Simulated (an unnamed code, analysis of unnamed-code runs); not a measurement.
**The substitutional impurity Ga_Al in Al2O3 (R-3c) at charge −1**

How does the lattice of Al2O3 (R-3c) respond to Ga_Al at charge −1, and which states lie at the filling edge? The model is a cell of 80 host atoms with 1 Al taken out and 1 Ga put in.

Main program and level: unnamed code; plane-wave PAW DFT, PBE; relaxation and single points of a defect supercell at fixed charge in a uniform background.

### 1. The structure

The cell holds 80 atoms: 31 Al, 1 Ga and 48 O. Cell: a = 10.361 Å, b = 10.361 Å, c = 10.361 Å, α = 55.3°, β = 55.3°, γ = 55.3°. It derives from Al2O3 (space group R-3c). Nearest the centre at fractional (0.426, 0.426, 0.426): Ga2 at 0.00 Å, O49 at 1.87 Å, O26 at 1.87 Å, O20 at 1.87 Å, O18 at 1.99 Å, O25 at 1.99 Å, O47 at 1.99 Å, Al1 at 2.68 Å. The cell carries charge −1.

The host's dielectric constants go in as inputs: (3.29, 3.29, 3.26) for the electrons alone, (9.66, 9.66, 11.75) with the ions, from a response run on this crystal (DFPT, PBEsol) at that run's own cell.

The cell's shortest repeat is 9.6 Å.

The run is spin-polarised, with the moment locked to 1 μB.

### 2. Geometry, PBE

Each atom starts 0.05 Å or so off its site in a random direction: a symmetric start keeps its symmetry, and would miss off-centre moves and Jahn–Teller distortions. Forces are taken at the zone centre alone. The cell holds 1 electron more than the neutral one, with a uniform background that keeps it neutral on the whole. The electron count is odd, so at least one spin is unpaired; this run locks the moment at 1 μB.

The input, qm1_M1.relax_smeared/input.yaml:

```yaml
crystal:
  lattice:
    - [4.80788353, 2.77583285, 8.7484142]
    - [-4.80788353, 2.77583285, 8.7484142]
    - [0.0, -5.5516657, 8.7484142]
  atoms:
    - { symbol: Al, position: [0.32394385, 0.32394385, 0.32394385] }
    - { symbol: Ga, position: [0.42605615, 0.42605615, 0.42605615] }
    - { symbol: Al, position: [0.07394385, 0.07394385, 0.07394385] }
    - { symbol: Al, position: [0.17605615, 0.17605615, 0.17605615] }
    - { symbol: O, position: [0.22192543, 0.02807457, 0.375] }
    - { symbol: O, position: [0.47192543, 0.125, 0.27807457] }
    - { symbol: O, position: [0.02807457, 0.375, 0.22192543] }
    - { symbol: O, position: [0.375, 0.22192543, 0.02807457] }
    - { symbol: O, position: [0.125, 0.27807457, 0.47192543] }
    - { symbol: O, position: [0.27807457, 0.47192543, 0.125] }
    - { symbol: Al, position: [0.32394385, 0.32394385, 0.82394385] }
    - { symbol: Al, position: [0.42605615, 0.42605615, 0.92605615] }
    - { symbol: Al, position: [0.07394385, 0.07394385, 0.57394385] }
    - { symbol: Al, position: [0.17605615, 0.17605615, 0.67605615] }
    - { symbol: O, position: [0.22192543, 0.02807457, 0.875] }
    - { symbol: O, position: [0.47192543, 0.125, 0.77807457] }
    - { symbol: O, position: [0.02807457, 0.375, 0.72192543] }
    - { symbol: O, position: [0.375, 0.22192543, 0.52807457] }
    - { symbol: O, position: [0.125, 0.27807457, 0.97192543] }
    - { symbol: O, position: [0.27807457, 0.47192543, 0.625] }
    - { symbol: Al, position: [0.32394385, 0.82394385, 0.32394385] }
    - { symbol: Al, position: [0.42605615, 0.92605615, 0.42605615] }
    - { symbol: Al, position: [0.07394385, 0.57394385, 0.07394385] }
    - { symbol: Al, position: [0.17605615, 0.67605615, 0.17605615] }
    - { symbol: O, position: [0.22192543, 0.52807457, 0.375] }
    - { symbol: O, position: [0.47192543, 0.625, 0.27807457] }
    - { symbol: O, position: [0.02807457, 0.875, 0.22192543] }
    - { symbol: O, position: [0.375, 0.72192543, 0.02807457] }
    - { symbol: O, position: [0.125, 0.77807457, 0.47192543] }
    - { symbol: O, position: [0.27807457, 0.97192543, 0.125] }
    - { symbol: Al, position: [0.32394385, 0.82394385, 0.82394385] }
    - { symbol: Al, position: [0.42605615, 0.92605615, 0.92605615] }
    - { symbol: Al, position: [0.07394385, 0.57394385, 0.57394385] }
    - { symbol: Al, position: [0.17605615, 0.67605615, 0.67605615] }
    - { symbol: O, position: [0.22192543, 0.52807457, 0.875] }
    - { symbol: O, position: [0.47192543, 0.625, 0.77807457] }
    - { symbol: O, position: [0.02807457, 0.875, 0.72192543] }
    - { symbol: O, position: [0.375, 0.72192543, 0.52807457] }
    - { symbol: O, position: [0.125, 0.77807457, 0.97192543] }
    - { symbol: O, position: [0.27807457, 0.97192543, 0.625] }
    - { symbol: Al, position: [0.82394385, 0.32394385, 0.32394385] }
    - { symbol: Al, position: [0.92605615, 0.42605615, 0.42605615] }
    - { symbol: Al, position: [0.57394385, 0.07394385, 0.07394385] }
    - { symbol: Al, position: [0.67605615, 0.17605615, 0.17605615] }
    - { symbol: O, position: [0.72192543, 0.02807457, 0.375] }
    - { symbol: O, position: [0.97192543, 0.125, 0.27807457] }
    - { symbol: O, position: [0.52807457, 0.375, 0.22192543] }
    - { symbol: O, position: [0.875, 0.22192543, 0.02807457] }
    - { symbol: O, position: [0.625, 0.27807457, 0.47192543] }
    - { symbol: O, position: [0.77807457, 0.47192543, 0.125] }
    - { symbol: Al, position: [0.82394385, 0.32394385, 0.82394385] }
    - { symbol: Al, position: [0.92605615, 0.42605615, 0.92605615] }
    - { symbol: Al, position: [0.57394385, 0.07394385, 0.57394385] }
    - { symbol: Al, position: [0.67605615, 0.17605615, 0.67605615] }
    - { symbol: O, position: [0.72192543, 0.02807457, 0.875] }
    - { symbol: O, position: [0.97192543, 0.125, 0.77807457] }
    - { symbol: O, position: [0.52807457, 0.375, 0.72192543] }
    - { symbol: O, position: [0.875, 0.22192543, 0.52807457] }
    - { symbol: O, position: [0.625, 0.27807457, 0.97192543] }
    - { symbol: O, position: [0.77807457, 0.47192543, 0.625] }
    - { symbol: Al, position: [0.82394385, 0.82394385, 0.32394385] }
    - { symbol: Al, position: [0.92605615, 0.92605615, 0.42605615] }
    - { symbol: Al, position: [0.57394385, 0.57394385, 0.07394385] }
    - { symbol: Al, position: [0.67605615, 0.67605615, 0.17605615] }
    - { symbol: O, position: [0.72192543, 0.52807457, 0.375] }
    - { symbol: O, position: [0.97192543, 0.625, 0.27807457] }
    - { symbol: O, position: [0.52807457, 0.875, 0.22192543] }
    - { symbol: O, position: [0.875, 0.72192543, 0.02807457] }
    - { symbol: O, position: [0.625, 0.77807457, 0.47192543] }
    - { symbol: O, position: [0.77807457, 0.97192543, 0.125] }
    - { symbol: Al, position: [0.82394385, 0.82394385, 0.82394385] }
    - { symbol: Al, position: [0.92605615, 0.92605615, 0.92605615] }
    - { symbol: Al, position: [0.57394385, 0.57394385, 0.57394385] }
    - { symbol: Al, position: [0.67605615, 0.67605615, 0.67605615] }
    - { symbol: O, position: [0.72192543, 0.52807457, 0.875] }
    - { symbol: O, position: [0.97192543, 0.625, 0.77807457] }
    - { symbol: O, position: [0.52807457, 0.875, 0.72192543] }
    - { symbol: O, position: [0.875, 0.72192543, 0.52807457] }
    - { symbol: O, position: [0.625, 0.77807457, 0.97192543] }
    - { symbol: O, position: [0.77807457, 0.97192543, 0.625] }
  host:
    repeats: [2, 2, 2]
    atoms:
      - { symbol: Al, position: [0.64788771, 0.64788771, 0.64788771] }
      - { symbol: Al, position: [0.85211229, 0.85211229, 0.85211229] }
      # ... 8 more atoms of the perfect host
total_charge: -1
basis:
  ecutwfc: 420
  xc_grid: 2
hamiltonian:
  xc: pbe
  pseudopotentials: { kind: paw, paw: { folder: soft_1 } }
kpoints:
  mp_grid: { grid: [1, 1, 1] }
magnetization:
  spin_polarized: true
  initial_magnetization: 1
  spin_locking: { lock_magnetization: hard }
scf:
  occupations: { method: fermi_dirac, width: 0.01 }
  max_iter: 60
output:
  forces: true
  charged_corrections:
    epsilon: [3.29, 3.29, 3.26]
    static_epsilon: [9.66, 9.66, 11.75]
    defect_position: [0.426056, 0.426056, 0.426056]
relax:
  f_tol: 0.01
  max_steps: 80
  random_displacement: { amplitude: 0.05, seed: 9921 }
checkpoint:
  write: "../qm1_M1.relax_smeared.run"
  compress: false
  write_wavefunctions: true
  write_every: 100000
```

The run is started by

```console
dft run input.yaml --threads 4 --pin off --max-ram 7536MiB --backend cpu --events-out ev --progress --plain --runs-dir out
```

Numbers of over 12 decimals in the logs are rounded to 6 here.

Log:

```text
[... repeated set-up lines and file paths are left out, and long positions are rounded to six places ...]
Engine: dft, aarch64-unknown-linux-gnu
Pseudopotentials: kind: paw
Pseudopotential: Al, paw, valence charge 3, recommended cutoff 420 eV (normal), soft_1/Al.paw
Pseudopotential: Ga, paw, valence charge 13, recommended cutoff 420 eV (normal), soft_1/Ga.paw
Pseudopotential: O, paw, valence charge 6, recommended cutoff 420 eV (normal), soft_1/O.paw
Functional definition: PBE
  parameter kappa = 0.804
  parameter beta = 0.066725
  exchange = pbe_x(kappa = kappa, mu = beta*pi^2/3)
  correlation = pbe_c(beta = beta)
Crystal: 80 atoms, lattice volume = 700.532 Å³
Basis set: ecut = 420 eV, 13721 PW (Γ), exchange–correlation on 144×144×144 points (8 copies of the dense FFT grid, shifted against one another)
Bands: 278, of which v1, the nominal top of the filled ones, is band 198 counted from 1 (197 counted from 0)
Symmetry: 1 space group operations
k-points: 1
Non-local potential: Al, projectors of the file, l = 0: 2, l = 1: 2, l = 2: 1
Non-local potential: Ga, projectors of the file, l = 0: 2, l = 1: 2, l = 2: 3, l = 3: 1
Non-local potential: O, projectors of the file, l = 0: 2, l = 1: 2, l = 2: 1
PAW form: soft (Blöchl's): semilocal exchange-correlation on the pseudo side does not see the compensation charge
PAW one-centre angular grid: Al, 110 points (default); XC on 64 Gauss nodes
PAW one-centre angular grid: Ga, 590 points (default); XC on 64 Gauss nodes
PAW one-centre angular grid: O, 110 points (default); XC on 64 Gauss nodes
Initial density: superposition of atomic densities (chi_scale 0.1, normalization cell, long waves kept (reshape's long-wave potential 0.39 eV rms))
Starting moments: Σ|m| = 1 μB on 80 of 80 sites
Initial wavefunctions: pseudopotential atomic-orbital guess
Functional: x = pbe(κ = 0.804, μ = 0.219515), c = pbe(β = 0.066725)
SCF iter   1: F=—  HF=-47811.381354 eV  |F-HF|=—  |Δ(HF+E_count)|=         —  Δρ=6.23e-2 (↑6.14e-2 ↓6.23e-2)  dr2=1.02e2  dr2_m=2.13e-2  M=1.000 μB ∫|m|=1.028 μB  β_m=0.30  ethr=3.10e-3  ⟨swp⟩=6.0  Hψ=2340  notcnv=0  defer=83
preconditioner: auto → Resta (q_TF=auto, 2.480 Å⁻¹)  ε∞=3.3  [insulator: Δε(μ)=1.541 eV  Ē_g=18.315 eV  σ=0.010 eV  W_gap=1.00  n_scr=174 (ndim 8)  ℏωp=27.9 eV  f_vac=0.000  D(μ)=0.00/eV (n_scr^D=0)  ε∞_Penn≈3.3]
spin=Collinear: Resta preconditioning applied to the charge; magnetization (m = ρ↑ − ρ↓) channel mixes plain (no charge-response kernel on spin).
SCF iter   2: F=—  HF=-47790.423363 eV  |F-HF|=—  |Δ(HF+E_count)|=    2.10e1  Δρ=3.07e-2 (↑2.99e-2 ↓3.07e-2)  dr2=2.59e1  dr2_m=2.06e-3  M=1.000 μB ∫|m|=1.019 μB  β_m=0.43  ethr=3.10e-3  ⟨swp⟩=3.0  Hψ=1041  notcnv=0  defer=153
SCF iter   3: F=—  HF=-47784.185775 eV  |F-HF|=—  |Δ(HF+E_count)|=    6.24e0  Δρ=1.27e-2 (↑1.24e-2 ↓1.27e-2)  dr2=2.44e0  dr2_m=5.39e-4  M=1.000 μB ∫|m|=1.028 μB  β_m=0.68  ethr=3.10e-3  ⟨swp⟩=5.0  Hψ=1136  notcnv=0  defer=152
SCF iter   4: F=—  HF=-47783.957364 eV  |F-HF|=—  |Δ(HF+E_count)|=   2.28e-1  Δρ=1.61e-3 (↑1.52e-3 ↓1.61e-3)  dr2=3.63e-2  dr2_m=2.61e-4  M=1.000 μB ∫|m|=1.036 μB  β_m=0.80  ethr=6.17e-4  ⟨swp⟩=3.5  Hψ=838  notcnv=0  defer=152
SCF iter   5: F=—  HF=-47783.973733 eV  |F-HF|=—  |Δ(HF+E_count)|=   1.64e-2  Δρ=5.00e-4 (↑5.00e-4 ↓4.89e-4)  dr2=4.62e-3  dr2_m=2.54e-6  M=1.000 μB ∫|m|=1.036 μB  β_m=0.77  ethr=9.20e-6  ⟨swp⟩=3.5  Hψ=869  notcnv=0  defer=152
SCF iter   6: F=—  HF=-47783.973714 eV  |F-HF|=—  |Δ(HF+E_count)|=   1.96e-5  Δρ=2.35e-4 (↑2.35e-4 ↓2.32e-4)  dr2=9.76e-4  dr2_m=1.35e-6  M=1.000 μB ∫|m|=1.036 μB  β_m=0.69  ethr=1.17e-6  ⟨swp⟩=2.5  Hψ=808  notcnv=0  defer=152
SCF iter   7: F=—  HF=-47783.974196 eV  |F-HF|=—  |Δ(HF+E_count)|=   4.83e-4  Δρ=6.10e-5 (↑6.10e-5 ↓6.09e-5)  dr2=9.33e-5  dr2_m=3.60e-7  M=1.000 μB ∫|m|=1.036 μB  β_m=0.84  ethr=2.47e-7  ⟨swp⟩=2.0  Hψ=787  notcnv=0  defer=152
SCF iter   8: F=—  HF=-47783.974278 eV  |F-HF|=—  |Δ(HF+E_count)|=   8.21e-5  Δρ=3.36e-5 (↑3.36e-5 ↓3.34e-5)  dr2=2.48e-5  dr2_m=1.96e-8  M=1.000 μB ∫|m|=1.036 μB  β_m=0.76  ethr=2.36e-8  ⟨swp⟩=2.0  Hψ=795  notcnv=0  defer=152
SCF iter   9: F=-47783.974278 eV  HF=-47783.974278 eV  |F-HF|=1.07e-7  |Δ(HF+E_count)|=   2.99e-7  Δρ=9.27e-6 (↑9.27e-6 ↓8.50e-6)  dr2=1.90e-6  dr2_m=3.67e-9  M=1.000 μB ∫|m|=1.036 μB  ethr=6.33e-10  ⟨swp⟩=2.0  Hψ=1756  notcnv=0
SCF 1 converged in 9 iterations: F = -47783.974278 eV  dr2 = 1.90e-6
  greatest PAW one-centre occupation: 0.998 electrons in one spin orbital (limit 2), on the Ga atom at site 1 (counted from 0), in its partial waves of l = 2
relax step   1: F+E_penalty+E_count = -47783.97427801 eV  Δ(F+E_penalty+E_count) = +0.000e0 eV  max|allowed force component| = 1.773e0 eV/Å  Δτ_max = 0.0000 Å  (9 SCF iters, dr2 threshold 2.50e-6 eV, accepted)
[... the SCF cycles and remarks between the steps are left out from here to the last step ...]
relax step   2: F+E_penalty+E_count = -47785.29628662 eV  Δ(F+E_penalty+E_count) = -1.322e0 eV  max|allowed force component| = 1.079e0 eV/Å  Δτ_max = 0.0731 Å  (5 SCF iters, dr2 threshold 1.00e-4 eV, accepted)
relax step   3: F+E_penalty+E_count = -47786.13645679 eV  Δ(F+E_penalty+E_count) = -8.402e-1 eV  max|allowed force component| = 2.349e-1 eV/Å  Δτ_max = 0.0984 Å  (6 SCF iters, dr2 threshold 7.27e-5 eV, accepted)
relax step   4: F+E_penalty+E_count = -47786.16277852 eV  Δ(F+E_penalty+E_count) = -2.632e-2 eV  max|allowed force component| = 9.064e-2 eV/Å  Δτ_max = 0.0335 Å  (6 SCF iters, dr2 threshold 3.45e-6 eV, accepted)
relax step   5: F+E_penalty+E_count = -47786.09625074 eV  Δ(F+E_penalty+E_count) = +6.653e-2 eV  max|allowed force component| = 5.559e-1 eV/Å  Δτ_max = 0.0375 Å  (8 SCF iters, dr2 threshold 5.13e-7 eV, rejected (line search))
relax step   6: F+E_penalty+E_count = -47786.16897401 eV  Δ(F+E_penalty+E_count) = -6.195e-3 eV  max|allowed force component| = 3.801e-2 eV/Å  Δτ_max = 0.0183 Å  (8 SCF iters, accepted)
relax step   7: F+E_penalty+E_count = -47786.16745319 eV  Δ(F+E_penalty+E_count) = +1.521e-3 eV  max|allowed force component| = 1.779e-1 eV/Å  Δτ_max = 0.0402 Å  (7 SCF iters, dr2 threshold 2.15e-7 eV, rejected (line search))
relax step   8: F+E_penalty+E_count = -47786.16997382 eV  Δ(F+E_penalty+E_count) = -9.998e-4 eV  max|allowed force component| = 2.044e-2 eV/Å  Δτ_max = 0.0144 Å  (7 SCF iters, accepted)
SCF iter   1: F=—  HF=-47786.169575 eV  |F-HF|=—  |Δ(HF+E_count)|=         —  Δρ=7.63e-5 (↑7.63e-5 ↓7.61e-5)  dr2=9.34e-5  dr2_m=4.28e-6  M=1.000 μB ∫|m|=1.093 μB  β_m=0.30  ethr=7.35e-7  ⟨swp⟩=5.0  Hψ=1372  notcnv=0  defer=84
SCF iter   2: F=—  HF=-47786.170107 eV  |F-HF|=—  |Δ(HF+E_count)|=   5.32e-4  Δρ=5.19e-5 (↑5.10e-5 ↓5.19e-5)  dr2=4.22e-5  dr2_m=2.10e-6  M=1.000 μB ∫|m|=1.093 μB  β_m=0.59  ethr=2.37e-8  ⟨swp⟩=2.0  Hψ=650  notcnv=0  defer=84
SCF iter   3: F=—  HF=-47786.170097 eV  |F-HF|=—  |Δ(HF+E_count)|=   1.03e-5  Δρ=1.11e-5 (↑1.11e-5 ↓6.64e-6)  dr2=1.68e-6  dr2_m=1.13e-7  M=1.000 μB ∫|m|=1.093 μB  β_m=0.61  ethr=1.07e-8  ⟨swp⟩=2.0  Hψ=702  notcnv=0  defer=84
SCF iter   4: F=—  HF=-47786.170097 eV  |F-HF|=—  |Δ(HF+E_count)|=   5.72e-8  Δρ=3.68e-6 (↑3.68e-6 ↓3.45e-6)  dr2=2.59e-7  dr2_m=4.29e-9  M=1.000 μB ∫|m|=1.093 μB  β_m=0.75  ethr=4.25e-10  ⟨swp⟩=2.0  Hψ=739  notcnv=0  defer=84
iter 5 did not close the SCF: its close was put off for a magnetic moment that had not settled (scf_convergence_deferred on its scf_iter line)
SCF iter   5: F=-47786.170097 eV  HF=-47786.170097 eV  |F-HF|=2.20e-8  |Δ(HF+E_count)|=   4.75e-9  Δρ=1.14e-6 (↑1.11e-6 ↓1.14e-6)  dr2=2.91e-8  dr2_m=4.03e-10  M=1.000 μB ∫|m|=1.093 μB  β_m=0.68  ethr=2.53e-11  ⟨swp⟩=3.5  Hψ=1333  notcnv=0
SCF iter   6: F=-47786.170097 eV  HF=-47786.170097 eV  |F-HF|=7.28e-10  |Δ(HF+E_count)|=   6.17e-9  Δρ=3.26e-7 (↑3.08e-7 ↓3.26e-7)  dr2=2.60e-9  dr2_m=3.41e-11  M=1.000 μB ∫|m|=1.093 μB  ethr=7.37e-12  ⟨swp⟩=1.0  Hψ=1340  notcnv=0
SCF 9 converged in 6 iterations: F = -47786.170097 eV  dr2 = 2.60e-9
relax step   9: F+E_penalty+E_count = -47786.17009672 eV  Δ(F+E_penalty+E_count) = -1.229e-4 eV  max|allowed force component| = 1.503e-3 eV/Å  Δτ_max = 0.0013 Å  (6 SCF iters, accepted)
NSCF: frozen V_eff on 1 k-points
the band table was solved once a step of the walk had ended and its energy, with any forces and stress, was formed, with the checks that follow a solve (2441 applications of the Hamiltonian). They found nothing against the state; [...]
SCF converged after 6 iterations
Stability checked in part: among states of this total moment the steps that led to this state did not find it unstable. No probe was made; neither looks for a lower state of another moment (fixed_total_moment; see scf.lower_state_search)
Magnetization: 1.0000 μB (198.0000 up, 197.0000 down)
Absolute magnetization: 1.0410 μB (∫|ρ↑−ρ↓|, with the PAW one-centre terms)
Spin contamination: 0.0003 ħ² per cell (⟨S²⟩ above its minimum at these occupations)
Per-site moments (μB) at R_I (Å): [(0.00181501, 0.782120), (0.081004, 0.805153), (0.00323666, 0.771858), [... 77 left out ...]
Free energy (F): -47786.170097 eV
Harris-Foulkes:  -47786.170097 eV  (|F-HF|=7.28e-10)
Internal energy: -47786.170097 eV  (E = F + TS)
E sigma→0 (E₀):  -47786.170097 eV
Fermi energy:    12.928318 (↑ 13.479081, ↓ 10.228255) eV
--- Per-component energies (eV) ---
  E_band       = 417.018678
  E_kinetic    = 9205.457016
  E_local      = -17627.352459  (includes V_loc(G=0)·N_el)
  E_nonlocal   = 2707.447972
  E_hartree    = 7123.000528
  E_xc         = -4764.290853
  E_vxc        = -5476.525483  (∫ρ·V_xc dr)
  E_paw        = -24386.100957  (= ΣΔE_a)
  E_vpaw       = -2638.047648  (= ΣTr[D̂ρ^β])
  E_aug_tail   = 0.037735  (compensation charges beyond the density's cutoff)
  E_ewald      = -20044.369080
  E_smearing   = -0.000000  (= −TS)
  E_closure    = -0.000000  (closes the sum)
  E_deformation_potential = -18.214985  (in the stress; not in F)
  Σ components = -47786.170097   (vs F -47786.170097, Δ=0.00e0)
--- Forces (eV/Å), atoms counted from 1 ---
  atom   1  Al     0.00021128     0.00001255    -0.00096136
  atom   2  Ga     0.00019092    -0.00020509     0.00057725
  [... 15 atoms left out ...]
  atom  18  O     -0.00024778     0.00028965     0.00050036
  [... 1 atom left out ...]
  atom  20  O     -0.00002681    -0.00066223    -0.00122529
  [... 4 atoms left out ...]
  atom  25  O      0.00021824     0.00016965     0.00035527
  atom  26  O     -0.00068424     0.00052058    -0.00107146
  [... 6 atoms left out ...]
  atom  33  Al     0.00120844    -0.00010683     0.00066906
  [... 13 atoms left out ...]
  atom  47  O     -0.00042127    -0.00043340     0.00072960
  [... 1 atom left out ...]
  atom  49  O      0.00026348     0.00036201    -0.00150218
  [... 13 atoms left out ...]
  atom  63  Al    -0.00048634    -0.00115857     0.00051035
  [... 17 atoms left out ...]
  max |Σ_I F_I| component: 3.52e-5 eV/Å
--- Charged-cell corrections in eV (Makov–Payne, q = -1.000 e, ε = [9.660, 9.660, 11.750]) ---
  F (periodic)     = -47786.170097  (uncorrected; the corrections below are reported, never added to it)
  E_corr1          = +0.227064  (monopole, q²α_M/2ε̄L, of the cell on which ε is isotropic)
  F Makov-Payne    = -47785.943033  (F + E_corr1; no measured alignment; for a localised charge, not one spread in a band: unchecked)
  no potential alignment in this run, which stands beside a crystal: run the host's input off dft write-host-input, and read the two finished runs by dft place-levels (neither reads a slab, a wire or a sheet, whose cell leaves a vacuum)
--- Band table (eV) ---
  k-point 0 ↑: bands = ["-11.5941", "-10.6704", "-10.6293", "-10.5465", [... 270 left out ...] "20.3254", "20.3254", "20.3950", "20.4329"]
  k-point 0 ↓: bands = ["-11.5794", "-10.6537", "-10.6195", "-10.5240", [... 270 left out ...] "20.3535", "20.3535", "20.4336", "20.4645"]
--- Relaxed structure (9 steps of the walk, 7 accepted, 0 SCFs on fresh bases) ---
  F+E_penalty+E_count = -47786.17009672 eV   max|allowed force component| = 1.503e-3 eV/Å
  atoms:
    - { symbol: Al, position: [0.325797, 0.326027, 0.325554] }
    - { symbol: Ga, position: [0.431547, 0.431774, 0.431302] }
    [... 15 atoms left out ...]
    - { symbol: O, position: [0.375600, 0.212207, 0.529796] }
    [... 1 atom left out ...]
    - { symbol: O, position: [0.264463, 0.473978, 0.639793] }
    [... 4 atoms left out ...]
    - { symbol: O, position: [0.211980, 0.530268, 0.375356] }
    - { symbol: O, position: [0.473748, 0.640264, 0.264220] }
    [... 6 atoms left out ...]
    - { symbol: Al, position: [0.072772, 0.573793, 0.573719] }
    [... 13 atoms left out ...]
    - { symbol: O, position: [0.530042, 0.375826, 0.211733] }
    [... 1 atom left out ...]
    - { symbol: O, position: [0.640040, 0.264689, 0.473507] }
    [... 13 atoms left out ...]
    - { symbol: Al, position: [0.573564, 0.574192, 0.072528] }
    [... 17 atoms left out ...]
```

The job ended after 1.7 min (4 threads of Arm Neoverse V1, shared host; peak memory 1.5 GiB).

Relaxation path:

| step | energy less that of the first step (eV) | largest force component (eV/Å) |
| --- | --- | --- |
| 1 | 0.0000 | 1.7732 |
| 2 | -1.3220 | 1.0787 |
| 3 | -2.1622 | 0.2349 |
| 4 | -2.1885 | 0.0906 |
| 5 | -2.1220 | 0.5559 |
| 6 | -2.1947 | 0.0380 |
| 7 | -2.1932 | 0.1779 |
| 8 | -2.1957 | 0.0204 |
| 9 | -2.1958 | 0.0015 |

Relaxation steps 5, 7 were tried and not accepted.

The atoms that moved most (Å, from the sites as typed, ahead of the random displacement, the mean shift of all atoms taken out):

| atom | dx | dy | dz | length |
| --- | --- | --- | --- | --- |
| Ga2 | 0.000 | 0.000 | 0.145 | 0.145 |
| O49 | 0.138 | -0.006 | 0.030 | 0.141 |
| O20 | -0.074 | -0.116 | 0.030 | 0.141 |
| O26 | -0.064 | 0.122 | 0.030 | 0.141 |
| O47 | 0.007 | 0.062 | -0.063 | 0.089 |
| O18 | 0.051 | -0.037 | -0.063 | 0.089 |
| O25 | -0.057 | -0.025 | -0.063 | 0.089 |
| Al1 | 0.000 | 0.000 | 0.050 | 0.050 |

The largest force component ends at 0.0015 eV/Å, within the tolerance of 0.01 eV/Å. The energy fell by 2.20 eV, counted from the randomly displaced start.

Neighbours of Ga2 at the end:

| atom | distance (Å) |
| --- | --- |
| O26 | 1.952 |
| O20 | 1.952 |
| O49 | 1.952 |
| O25 | 2.177 |
| O18 | 2.177 |
| O47 | 2.177 |
| Al1 | 2.775 |
| Al63 | 2.856 |
| Al33 | 2.856 |
| Al53 | 2.856 |

(Continued in part 2 of 2.)

[Logs are printed without paths, hosts, clocks, repeated set-up lines and the standing remarks that a program may print on its own settings, such as how far it seeks lower states.]

[Hosts, paths, dates, database ids (printed as entryN), source tags and the programs' standing remarks are cut or masked in the printed files.]

[A defect's name tells the site on which it was built; relaxed atoms can leave that site.]

[For some hosts the program warned that the k-mesh of the response run may be too coarse for force constants and the static dielectric constant; such warnings are not shown here.]
